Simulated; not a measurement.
# Collinear magnetic orders of NdSb, part 2 of 2

Does NdSb prefer parallel or opposed moments?

Plane-wave spin-polarised DFT; first run at PBE with U = 6 eV on Nd f; each input names its own settings.

So far, largest site moment (μB): step 2 (order 1, typed as ferro +) 3.02; step 3 (run 2 (antiferro q=(0,0,1/2) +−)) 3.04.

In doubt: a part-filled 4f shell, where there is one, can sit in one of many states (steps 4, 5), so energies may not be the lowest and differences between runs may mislead.

## (4) Order 3, typed as antiferro q=(0,1/2,1/2) +−

Level of this step: PBE with U = 6 eV on Nd f; plane-wave spin-polarised DFT, collinear, default PAW files, self-consistent single point.

The density is converged from the given moments; the state reached depends on that start.

The shells start from the occupation matrices of the lowest run so far, in the hope that the orders share one orbital state.

This order needs a doubled cell of 4 atoms.

This run holds the same structure in another cell (b 4.482 → 8.963 Å, c 8.963 → 7.762 Å, α 60.0 → 30.0°, β 60.0 → 54.7°).

Contents of input.yaml:

```yaml
crystal:
  lattice:
    - [0.0, 3.169, 3.169]
    - [6.338, 0.0, 6.338]
    - [6.338, 3.169, 3.169]
  atoms:
    - { symbol: Nd, position: [0.0, 0.0, 0.0], spin: 3.0 }
    - { symbol: Nd, position: [0.0, 0.5, 0.0], spin: -3.0 }
    - { symbol: Sb, position: [0.5, 0.0, 0.5] }
    - { symbol: Sb, position: [0.5, 0.5, 0.5] }
magnetization:
  spin_polarized: true
kpoints:
  mp_grid: { grid: [12, 6, 12] }
hamiltonian:
  xc: pbe
  hubbard:
    occupation_matrices:
      a0_more:
        matrix:
          - [0.2341, -0.0001, -0.0001, 0.4093, -0.0001, -0.0001, 0.0001]
          - [-0.0001, 0.9672, -0.0001, 0.0001, 0.0003, 0.1586, 0.0]
          - [-0.0001, -0.0001, 0.1745, -0.0001, -0.0001, 0.0, -0.3632]
          - [0.4093, 0.0001, -0.0001, 0.773, -0.0003, -0.0001, -0.0001]
          - [-0.0001, 0.0003, -0.0001, -0.0003, 0.002, 0.0, 0.0003]
          - [-0.0001, 0.1586, 0.0, -0.0001, 0.0, 0.0398, -0.0001]
          - [0.0001, 0.0, -0.3632, -0.0001, 0.0003, -0.0001, 0.8325]
      a0_less:
        matrix:
          - [0.0081, 0.0, 0.0, -0.0004, 0.0, 0.0, 0.0]
          - [0.0, 0.0047, 0.0, 0.0001, 0.0, -0.0023, 0.0]
          - [0.0, 0.0, 0.0055, -0.0001, 0.0, 0.0, 0.0025]
          - [-0.0004, 0.0001, -0.0001, 0.0033, 0.0, 0.0, 0.0]
          - [0.0, 0.0, 0.0, 0.0, 0.002, 0.0, 0.0]
          - [0.0, -0.0023, 0.0, 0.0, 0.0, 0.0067, -0.0001]
          - [0.0, 0.0, 0.0025, 0.0, 0.0, -0.0001, 0.0059]
    sites:
      - { site: 0, l: f, u_eff: 6.0, starting_ns: [{ spin: up, occupation_matrix: a0_more }, { spin: down, occupation_matrix: a0_less }] }
      - { site: 1, l: f, u_eff: 6.0, starting_ns: [{ spin: up, occupation_matrix: a0_less }, { spin: down, occupation_matrix: a0_more }] }
scf:
  occupations: { method: fermi_dirac, width: 0.15 }
  lower_state_search: "off"
checkpoint:
  write: ground.run
  compress: false
  write_wavefunctions: false
  write_every: 100000
```

Command:

```sh
> dft run input.yaml --threads 2 --pin off --max-ram 5120MiB --backend cpu --events-out ev --progress --plain --runs-dir out
```

Numbers of over 12 decimals in the logs are rounded to 6 here.

The program printed:

```text
[...]
Crystal: 4 atoms, lattice volume = 127.300 Å³
Basis set: ecut = 420 eV, 2477 PW (Γ)
Bands: 39, of which v1, the nominal top of the filled ones, is band 29 counted from 1 (28 counted from 0)
Symmetry: 2 space group operations
k-points: 436 of 864
[...]
Starting moments: Σ|m| = 6 μB on 2 of 4 sites
[...]
k-point 1 ↑: bands = [... 25 lower, 10.3188, 10.7027, 10.8611, 10.8940, 10.9196, 11.9825, 11.9853, 12.0222, ... 12 higher]
  k-point 2 ↑: bands = [... 25 lower, 9.7205, 9.9585, 10.2613, 10.2669, 11.3850, 12.0551, 12.1238, 12.1744, ... 12 higher]
  k-point 435 ↓: bands = [... 25 lower, 9.0659, 9.2070, 9.2262, 9.2308, 12.0788, 12.1318, 12.1422, 12.2511, ... 12 higher]
Occupation matrices written to <dir>
[key lines of the parts left out:]
SCF converged after 17 iterations (15 of them on 39 bands)
Magnetization: 0.0000 μB (29.0000 up, 29.0000 down)
Free energy (F): -27634.039052 eV
Fermi energy:    10.837708 eV
```

It took 5.5 min on 2 threads of Arm Neoverse N1, shared host; peak memory 3.5 GiB; 11 min of CPU time.

Site moment by atom:

```csv
atom,site moment (μB)
Nd1,3.03
Nd2,-3.03
Sb3,0.02
Sb4,-0.02
```

The run ends antiferromagnetic, with moments up to 3.03 μB, 1.21 meV an atom below the first run in free energy.

## (5) Run 4 (ferro +)

A self-consistent run from these starting moments shows which magnetic state they lead to.

The same order again, its shells started from the orbital state of the lowest run.

Edit input.yaml of step 4 so:

```diff
@@ -3,8 +3,6 @@
     - [0.0, 3.169, 3.169]
-    - [6.338, 0.0, 6.338]
-    - [6.338, 3.169, 3.169]
+    - [3.169, 0.0, 3.169]
+    - [3.169, 3.169, 0.0]
   atoms:
     - { symbol: Nd, position: [0.0, 0.0, 0.0], spin: 3.0 }
-    - { symbol: Nd, position: [0.0, 0.5, 0.0], spin: -3.0 }
-    - { symbol: Sb, position: [0.5, 0.0, 0.5] }
     - { symbol: Sb, position: [0.5, 0.5, 0.5] }
@@ -13,3 +11,3 @@
 kpoints:
-  mp_grid: { grid: [12, 6, 12] }
+  mp_grid: { grid: [12, 12, 12] }
 hamiltonian:
@@ -38,3 +36,2 @@
       - { site: 0, l: f, u_eff: 6.0, starting_ns: [{ spin: up, occupation_matrix: a0_more }, { spin: down, occupation_matrix: a0_less }] }
-      - { site: 1, l: f, u_eff: 6.0, starting_ns: [{ spin: up, occupation_matrix: a0_less }, { spin: down, occupation_matrix: a0_more }] }
 scf:
```

The program printed:

```text
[...]
Crystal: 2 atoms, lattice volume = 63.650 Å³
Basis set: ecut = 420 eV, 1243 PW (Γ)
Bands: 20, of which v1, the nominal top of the filled ones, is band 15 counted from 1 (14 counted from 0)
Symmetry: 2 space group operations
k-points: 868 of 1728
[...]
Starting moments: Σ|m| = 3 μB on 1 of 2 sites
[...]
k-point 1 ↑: bands = [... 11 lower, 5.2680, 5.2700, 10.6657, 10.8449, 10.8449, 11.8340, 11.8341, 11.8615, ... 4 higher]
  k-point 2 ↑: bands = [... 11 lower, 5.2645, 5.2727, 9.6929, 10.2144, 10.2144, 11.9434, 12.0447, 12.0447, ... 4 higher]
  k-point 867 ↓: bands = [... 11 lower, 9.0121, 9.0121, 13.3362, 13.4304, 13.4304, 13.4859, 14.1135, 14.1136, ... 4 higher]
Occupation matrices written to <dir>
[key lines of the parts left out:]
SCF converged after 14 iterations (12 of them on 20 bands)
Magnetization: 3.0234 μB (16.0117 up, 12.9883 down)
Free energy (F): -13817.017112 eV
Fermi energy:    10.838796 eV
```

It took 4 min on 2 threads; peak memory 2.3 GiB; 7.8 min of CPU time.

The run ends ferromagnetic, with moments up to 3.02 μB.

It ends on the same state as the earlier run of this order.

## (6) The states side by side

Lowest of the starts tried; no proof of the ground state. Ranking, by row:

```csv
typed order,final state,order kept,energy over the lowest (meV an atom),energy (meV a magnetic atom),largest moment (μB),net moment (μB a cell),atoms
"antiferro q=(0,0,1/2) +-",antiferromagnetic,yes,0,0,3.043,0,4
"antiferro q=(0,1/2,1/2) +-",antiferromagnetic,yes,0.952,1.904,3.032,0,4
ferro +,ferromagnetic,yes,2.159,4.318,3.016,3.023,2
```

## (7) Results

| Item | Value |
| --- | --- |
| lowest state found | antiferromagnetic (typed antiferro q=(0,0,1/2) +−) |
| largest site moment in that state | 3.04 μB |
| net moment a cell in that state | 0 μB |
| next state | antiferromagnetic, 1.90 meV a magnetic atom higher |

**Reading.** Of the runs that finished, the antiferromagnetic state from the start «antiferro q=(0,0,1/2) +−» lies lowest, with moments up to 3.04 μB, 1.9 meV a magnetic atom below the next, another antiferromagnetic state. The two lowest states lie so close that the mesh, the functional or spin–orbit coupling could swap them. The moments on Nd change by no more than 1 % between the orders, so they keep their size.

Caveats: Only free energies at a smearing of 0.15 eV are compared; with states at the Fermi level the differences shift at zero width. Only 3 distinct collinear end states were compared; further patterns, canted and longer-period orders are not in the ranking. The cell is a database entry; whether it is the phase that this substance takes at low temperature was not checked, so the results belong to this structure alone. The program's own search for lower states was off in the run that this rests on. Open f shells have many stationary orbital fillings and no spin–orbit coupling acts here, so the state need not be the lowest and spin-only moments miss the orbital part.

[Logs and program files are shortened in this print: banners, set-up blocks, solver, clock and traceback lines can be left out without a mark of their own.]

[Logs are printed without paths, hosts, clocks, repeated set-up lines and the standing remarks that a program may print on its own settings, such as how far it seeks lower states.]

[Hosts, paths, dates, database ids (printed as entryN), source tags and the programs' standing remarks are cut or masked in the printed files.]

[Where a cell is said to come from a database of computed structures, the database is the Materials Project.]
